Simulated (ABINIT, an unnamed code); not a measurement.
# Do two plane-wave codes agree on Sr2SiS4 (P2_1/m)?, part 2 of 3

At matched settings, how closely do two programs agree for Sr2SiS4 (P2_1/m)?

ABINIT 10.8.3 and the unnamed code; LDA and many-body steps on it, plane waves. Known limits of the many-body steps: not at the basis limit; no spin-orbit coupling; coarse k mesh.

So far. Step 3 (Screening, 2×2×2 mesh, 267 bands, screening to 114.3 eV): Local fields lower ε∞ by 18 %. On a Γ-centred mesh this coarse the value itself is usually too large, while a short band sum pulls it down. Step 4 (ABINIT, norm-conserving, Godby-Needs plasmon pole): The gap on the mesh goes from 2.77 eV to 4.54 eV, a correction of +1.77 eV.

## (6) ABINIT, norm-conserving, contour deformation

This step: G0W0 on LDA, plane waves, norm-conserving pseudopotentials.

run.abi reads:

```
acell 3*1.0 Angstrom
rprim 
  6.608739210500 0.000000000000 -0.000000000000
  0.000000000000 6.659542380000 0.000000000000
  -2.582748258700 0.000000000000 7.848229828000
ntypat 3
znucl 38 14 16
natom 14
typat 1 1 1 1 2 2 3 3 3 3 3 3 3 3
xred 
  0.283671200000 0.750000000000 0.951809120000
  0.716328800000 0.250000000000 0.048190880000
  0.224829900000 0.750000000000 0.429263770000
  0.775170100000 0.250000000000 0.570736230000
  0.721301030000 0.750000000000 0.796846200000
  0.278698970000 0.250000000000 0.203153800000
  0.886453430000 0.750000000000 0.061575940000
  0.113546570000 0.250000000000 0.938424060000
  0.916900480000 0.750000000000 0.635667980000
  0.083099520000 0.250000000000 0.364332020000
  0.510384140000 0.501966720000 0.737248200000
  0.489615860000 0.001966720000 0.262751800000
  0.489615860000 0.498033280000 0.262751800000
  0.510384140000 0.998033280000 0.737248200000
pp_dirpath "pseudos"
pseudos "Sr.upf, Si.upf, S.upf"
ecut 28
ngkpt 2 2 2
nshiftk 1
shiftk 0 0 0
kptopt 1
chksymbreak 0
istwfk *1
occopt 1
irdwfk 1
optdriver 4
nband 267
gwcalctyp 2
ecutsigx 28
symsigma 1
nkptgw 2
kptgw 
  0.0000000000 0.0000000000 0.0000000000
  0.5000000000 0.0000000000 0.0000000000
bdgw 
  47 50
  47 50
ecuteps 4.2
irdscr 1
gwmem 01
indata_prefix "in"
outdata_prefix "out"
tmpdata_prefix "tmp"
```

Launch:

```bash
$ OMP_NUM_THREADS=1 mpirun -n 16 abinit run.abi > log
```

What it wrote:

```text
.Version 10.8.3 of ABINIT. v10.8.2 released Aug 2026.

 Symmetries : space group P2_1/m (# 11); Bravais mP (primitive monocl.)
[... echo of the input left out ...]
== DATASET  1 ==================================================================
-   mpi_nproc: 16, omp_nthreads: 1 (-1 if OMP is not activated)

--- !DatasetInfo
iteration_state: {dtset: 1, }
dimensions: {natom: 14, nkpt: 8, mband: 267, nsppol: 1, nspinor: 1, nspden: 1, mpw: 16528, }
cutoff_energies: {ecut:  28.0, pawecutdg:  -1.0, }
electrons: {nelect:   9.60000000E+01, charge:   0.00000000E+00, occopt:   1.00000000E+00, tsmear:   1.00000000E-02, }

 SIGMA: Calculation of the GW corrections

 Based on a program developped by R.W. Godby, V. Olevano, G. Onida, and L. Reining.
 Incorporated in ABINIT by V. Olevano, G.-M. Rignanese, and M. Torrent.
.Using double precision arithmetic ; gwpc =  8

[... cell and pseudopotentials left out ...]
--------------------------------------------------------------------------------

 ==== K-mesh for the wavefunctions ====
 Number of points in the irreducible wedge :     8
[... list of points left out ...]
 Together with  4 symmetry operations and time-reversal symmetry
 yields     8 points in the full Brillouin Zone.

 ==== Q-mesh for screening function ====
 Number of points in the irreducible wedge :     8
[... list of points left out ...]
 Together with  4 symmetry operations and time-reversal symmetry
 yields     8 points in the full Brillouin Zone.

 vcoul_init : cutoff-mode = AUXILIARY_FUNCTION
 q-points for optical limit:   1
     1)      0.000010    0.000020    0.000030
 setmesh: FFT mesh size selected  =    60x   60x   72
          total number of points  =       259200

 Number of electrons calculated from density =   96.0000; Expected =   96.0000
[...]
number of omega for Sigma on real axis              0
 max omega for Sigma on real axis  [eV]           0.00
 zcut for avoiding poles [eV]                     0.10

 EPSILON^-1 parameters (SCR file):
 dimension of the eps^-1 matrix on file            951
 dimension of the eps^-1 matrix used               951
 number of plane-waves for wavefunctions         16459
 number of bands                                   267
 number of q-points in IBZ                           8
 number of frequencies                              24
 number of real frequencies                         16
 number of imag frequencies                          8

 matrix elements of self-energy operator (all in [eV])

 Perturbative Calculation

--- !SelfEnergy_ee
iteration_state: {dtset: 1, }
kpoint     : [   0.000,    0.000,    0.000, ]
spin       : 1
KS_gap     :    3.139
QP_gap     :    4.651
Delta_QP_KS:    1.512
data: !SigmaeeData |
     Band     E0 <VxcDFT>   SigX SigC(E0)      Z dSigC/dE  Sig(E)    E-E0       E
       47   3.591 -12.965 -15.876   2.262   0.770  -0.298 -13.465  -0.499   3.092
       47   0.000   0.000   0.000  -0.000   0.000   0.000  -0.000  -0.000  -0.000
       48   3.808 -12.880 -15.746   2.211   0.765  -0.308 -13.381  -0.502   3.307
[...]
--- !SelfEnergy_ee
iteration_state: {dtset: 1, }
kpoint     : [   0.500,    0.000,    0.000, ]
spin       : 1
KS_gap     :    2.952
QP_gap     :    4.676
Delta_QP_KS:    1.724
data: !SigmaeeData |
     Band     E0 <VxcDFT>   SigX SigC(E0)      Z dSigC/dE  Sig(E)    E-E0       E
[...]
50   6.981 -10.009  -5.529  -3.114   0.803  -0.245  -8.912   1.097   8.078
       50   0.000   0.000   0.000   0.000   0.000   0.000   0.000   0.000   0.000

== END DATASET(S) ==============================================================
================================================================================

 -outvars: echo values of variables after computation  --------
           etotal      0.0000000000E+00
            nband         267
             nkpt           8
          spgroup          11
 [... the other variables as echoed above ...]

 Calculation completed.
```

This step gave:

* G0W0 gap on the points computed: 4.501 eV
* starting gap on the mesh: 2.767 eV
* k of the valence top: 0, 0, 0
* k of the conduction bottom: 0.5, 0, 0
* Z at the valence top: 0.765
* Z at the conduction bottom: 0.812
* least direct G0W0 gap on the computed points: 4.651 eV

Against G0W0 in ABINIT (2×2×2 mesh, 267 bands, screening to 114.3 eV, Godby-Needs plasmon pole), the gap moves by −0.034 eV.

## (7) the unnamed code, norm-conserving, Godby-Needs plasmon pole

This step: unnamed code; G0W0 on LDA, plane waves, norm-conserving pseudopotentials.

Now the one-shot GW correction: screening in the RPA, then the self-energy of the levels asked for.

input.yaml reads:

```yaml
crystal:
  lattice:
    - [6.6087392105, 0.0, 0.0]
    - [0.0, 6.65954238, 0.0]
    - [-2.5827482587, 0.0, 7.848229828]
  atoms:
    - { symbol: Sr, position: [0.2836712, 0.75, 0.95180912] }
    - { symbol: Sr, position: [0.7163288, 0.25, 0.04819088] }
    - { symbol: Sr, position: [0.2248299, 0.75, 0.42926377] }
    - { symbol: Sr, position: [0.7751701, 0.25, 0.57073623] }
    - { symbol: Si, position: [0.72130103, 0.75, 0.7968462] }
    - { symbol: Si, position: [0.27869897, 0.25, 0.2031538] }
    - { symbol: S, position: [0.88645343, 0.75, 0.06157594] }
    - { symbol: S, position: [0.11354657, 0.25, 0.93842406] }
    - { symbol: S, position: [0.91690048, 0.75, 0.63566798] }
    - { symbol: S, position: [0.08309952, 0.25, 0.36433202] }
    - { symbol: S, position: [0.51038414, 0.50196672, 0.7372482] }
    - { symbol: S, position: [0.48961586, 0.00196672, 0.2627518] }
    - { symbol: S, position: [0.48961586, 0.49803328, 0.2627518] }
    - { symbol: S, position: [0.51038414, 0.99803328, 0.7372482] }
kpoints:
  mp_grid: { grid: [2, 2, 2] }
hamiltonian:
  xc: lda
  pseudopotentials: { kind: nc, accuracy: standard }
scf:
  occupations: { method: fixed }
gw:
  n_empty_bands: 219
  ecut_chi: 114.29
  qp_bands: [v2, c2]
  qp_kpoints: [[0.0, 0.0, 0.0], [0.5, 0.0, 0.0]]
  screening: { model: godby_needs }
  pair_densities: pseudo
  plasmon_pole_fit_frequency: 19.5761
basis:
  ecutwfc: 761.92
```

Launch:

```bash
$ dft run input.yaml --threads 16 --pin off --max-ram 29491MiB --backend cpu --events-out ev --progress --plain --runs-dir out
```

What it wrote:

```text
Warning: basis.ecutwfc = 761.92 eV is below the records' recommended 925.187132 eV, and the density's cutoff is lower with it unless basis.ecutrho_ratio is high enough to keep the records' density cutoff: compare with a run at a higher cutoff
Engine: dft, aarch64-unknown-linux-gnu
Pseudopotentials: kind: nc
Pseudopotential: Sr, nc, valence charge 10, recommended cutoff 925.187132 eV (normal), Sr.nc.paw (PseudoDojo's, or run here from an input of PseudoDojo's; its table is named by hamiltonian.pseudopotentials.accuracy)
Pseudopotential: Si, nc, valence charge 4, recommended cutoff 435.38218 eV (normal), Si.nc.paw (PseudoDojo's, or run here from an input of PseudoDojo's; its table is named by hamiltonian.pseudopotentials.accuracy)
Pseudopotential: S, nc, valence charge 6, recommended cutoff 734.707429 eV (normal), S.nc.paw (PseudoDojo's, or run here from an input of PseudoDojo's; its table is named by hamiltonian.pseudopotentials.accuracy)
Functional definition: SPW92
  exchange = slater_x
  correlation = pw_c
Crystal: 14 atoms, lattice volume = 345.410 Å³
Basis set: ecut = 761.92 eV, 16459 PW (Γ)
Bands: 62, of which v1, the nominal top of the filled ones, is band 48 counted from 1 (47 counted from 0)
Symmetry: 4 space group operations
Space group: P21/m (ITA 11), of the structure as read, at distance tolerance 7.0e-5 Å
k-points: 8
Non-local potential: Sr, projectors of the file, l = 0: 2, l = 1: 2, l = 2: 2
Non-local potential: Si, projectors of the file, l = 0: 2, l = 1: 2, l = 2: 2
Non-local potential: S, projectors of the file, l = 0: 2, l = 1: 2, l = 2: 2
Initial density: superposition of atomic densities (chi_scale 0.1, normalization cell, long waves kept (reshape's long-wave potential 0.01 eV rms))
Initial wavefunctions: pseudopotential atomic-orbital guess
Functional: x = slater, c = lda
SCF iter   1: F=—  HF=-6394.657372 eV  |F-HF|=—  |Δ(HF+E_count)|=         —  Δρ=3.40e-2  dr2=6.35e0  ethr=3.10e-3  ⟨swp⟩=8.2  Hψ=2053  notcnv=0  defer=92
preconditioner: auto → Resta (q_TF=auto, 2.204 Å⁻¹)  ε∞=3.2  [insulator: Δε(μ)=2.079 eV  Ē_g=12.648 eV  n_scr=64 (ndim 8)  ℏωp=18.7 eV  f_vac=0.000  ε∞_Penn≈3.2]
SCF iter   2: F=—  HF=-6392.662433 eV  |F-HF|=—  |Δ(HF+E_count)|=    1.99e0  Δρ=1.74e-2  dr2=1.54e0  ethr=3.10e-3  ⟨swp⟩=4.8  Hψ=1206  notcnv=0  defer=88
SCF iter   3: F=—  HF=-6392.059066 eV  |F-HF|=—  |Δ(HF+E_count)|=   6.03e-1  Δρ=3.06e-3  dr2=4.44e-2  ethr=1.60e-3  ⟨swp⟩=4.5  Hψ=876  notcnv=0  defer=93
SCF iter   4: F=—  HF=-6392.052051 eV  |F-HF|=—  |Δ(HF+E_count)|=   7.01e-3  Δρ=7.49e-4  dr2=3.78e-3  ethr=4.62e-5  ⟨swp⟩=4.9  Hψ=1113  notcnv=0  defer=95
SCF iter   5: F=—  HF=-6392.051927 eV  |F-HF|=—  |Δ(HF+E_count)|=   1.24e-4  Δρ=2.04e-4  dr2=2.13e-4  ethr=3.93e-6  ⟨swp⟩=3.4  Hψ=654  notcnv=0  defer=96
SCF iter   6: F=—  HF=-6392.051969 eV  |F-HF|=—  |Δ(HF+E_count)|=   4.21e-5  Δρ=6.74e-5  dr2=2.69e-5  ethr=2.22e-7  ⟨swp⟩=2.0  Hψ=675  notcnv=0  defer=96
SCF iter   7: F=—  HF=-6392.051968 eV  |F-HF|=—  |Δ(HF+E_count)|=   1.36e-6  Δρ=1.68e-5  dr2=1.58e-6  ethr=2.80e-8  ⟨swp⟩=2.0  Hψ=679  notcnv=0  defer=94
SCF iter   8: F=—  HF=-6392.051968 eV  |F-HF|=—  |Δ(HF+E_count)|=   2.93e-7  Δρ=5.09e-6  dr2=1.26e-7  ethr=1.65e-9  ⟨swp⟩=2.0  Hψ=684  notcnv=0  defer=94
SCF iter   9: F=-6392.051968 eV  HF=-6392.051968 eV  |F-HF|=1.64e-9  |Δ(HF+E_count)|=   1.94e-8  Δρ=1.05e-6  dr2=5.52e-9  ethr=1.04e-10  ⟨swp⟩=22.6  Hψ=3720  notcnv=0
SCF 1 converged in 9 iterations: F = -6392.051968 eV  dr2 = 5.52e-9
NSCF: frozen V_eff on 8 k-points
G₀W₀ screening: q 1/8
[... further progress lines ...]
NSCF: frozen V_eff on 1 k-points
NSCF: frozen V_eff on 1 k-points
SCF converged after 9 iterations
Free energy (F): -6392.051968 eV
Harris-Foulkes:  -6392.051968 eV  (|F-HF|=1.64e-9)
Internal energy: -6392.051968 eV  (E = F + TS)
E sigma→0 (E₀):  -6392.051968 eV
Fermi energy:    5.350298 eV
--- Per-component energies (eV) ---
  E_band       = -439.943051
  E_kinetic    = 1930.234332
  E_local      = -3796.373075  (includes V_loc(G=0)·N_el)
  E_nonlocal   = 931.406345
  E_hartree    = 963.093649
  E_xc         = -1688.114842
  E_vxc        = -1431.398331  (∫ρ·V_xc dr)
  E_ewald      = -4732.298378
  E_smearing   = -0.000000  (= −TS)
  E_closure    = -0.000000  (closes the sum)
  Σ components = -6392.051968   (vs F -6392.051968, Δ=0.00e0)
--- Band table (eV; the first three rows and the last of 8) ---
  k-point 0: bands = [... 44 lower, 4.8479, 5.0097, 5.1341, 5.3503, 8.4839, 8.7778, 8.8777, 9.1826, ... 10 higher]
  k-point 1: bands = [... 44 lower, 4.7253, 4.8854, 5.0852, 5.2446, 8.7358, 8.9808, 9.0403, 9.1944, ... 10 higher]
  k-point 2: bands = [... 44 lower, 4.5353, 4.5353, 4.9680, 4.9680, 8.9450, 8.9450, 9.3853, 9.3853, ... 10 higher]
  k-point 7: bands = [... 44 lower, 4.6353, 4.6353, 4.7461, 4.7461, 9.3924, 9.3924, 9.5105, 9.5105, ... 10 higher]
--- G₀W₀: ω_p = 19.5761 eV, 8 q-points, 219 empty bands' worth ---
  eigenvalues of the whole cell's RPA ε∞ on this k-mesh (on a slab, of 1 + 4πα/V) = 4.6577, 4.7190, 5.2016; static W/v taken at q = 0 is 0.205371
  GN-PPA: 1825664/7363801 pairs with Re ω̃² < 0 across q-mesh
  bands read: the sum over 267 bands ends inside a degenerate multiplet in 4 slots, whose members it reads at an even weight; the widest, k=2: bands 267 to 268 (counted from 1) at 1/2 each
    ik  band        ε_KS         Σx   Σc(E_QP)       V_xc       Z   E_QP_lin       E_QP  E_QP is
     0    47      5.1341   -16.2235     2.5932   -12.9602  0.7799     4.4603     4.4640  root
     0    48      5.3503   -16.0999     2.5427   -12.8789  0.7788     4.6678     4.6720  root
     0    49      8.4839    -5.3848    -3.6188    -9.8801  0.8123     9.3663     9.3605  root
     0    50      8.7778    -5.0955    -3.6824    -9.9483  0.8190     9.9581     9.9483  root
     4    47      5.1129   -15.9973     2.5854   -12.7313  0.7791     4.4280     4.4322  root
     4    48      5.1661   -16.2618     2.5827   -13.0177  0.7802     4.5011     4.5048  root
     4    49      8.1089    -5.1223    -3.5355    -9.7638  0.8189     9.2233     9.2149  root
     4    50      8.5174    -5.5294    -3.5159   -10.0089  0.8123     9.4875     9.4810  root
```

The job ended after 64 s (16 threads; peak memory 4.8 GiB; 16 min of CPU time).

This step gave:

```yaml
g0w0_gap_on_the_points_computed: 4.543 eV
starting_gap_on_the_mesh: 2.759 eV
z_at_the_valence_top: 0.7788
z_at_the_conduction_bottom: 0.8189
k_of_the_valence_top: 0, 0, 0
k_of_the_conduction_bottom: -0.5, 0, 0
gap_by_the_linearised_equation: 4.556 eV
```

Against G0W0 in ABINIT (2×2×2 mesh, 267 bands, screening to 114.3 eV, Godby-Needs plasmon pole), the gap moves by +0.008 eV.

(Continued in part 3 of 3.)

[Paths, hosts, dates, memory and timing lines, banners, echoed tables and standing remarks are left out of the program output.]

[Logs are printed without paths, hosts, clocks, repeated set-up lines and the standing remarks that a program may print on its own settings, such as how far it seeks lower states.]

[Runs of the session that timed out or met a known fault of the program may be left out.]

[Hosts, paths, dates, database ids (printed as entryN), source tags and the programs' standing remarks are cut or masked in the printed files.]

[G0W0 gaps are taken among the corrected bands and points alone; a level outside them can change the order at an edge.]

[Where the unnamed code stands beside ABINIT at settings called matched, ABINIT's density can come from a denser mesh and the files from another edition; pairs whose starting gaps differed by over 0.03 eV were left out, so agreement reads better than it is.]
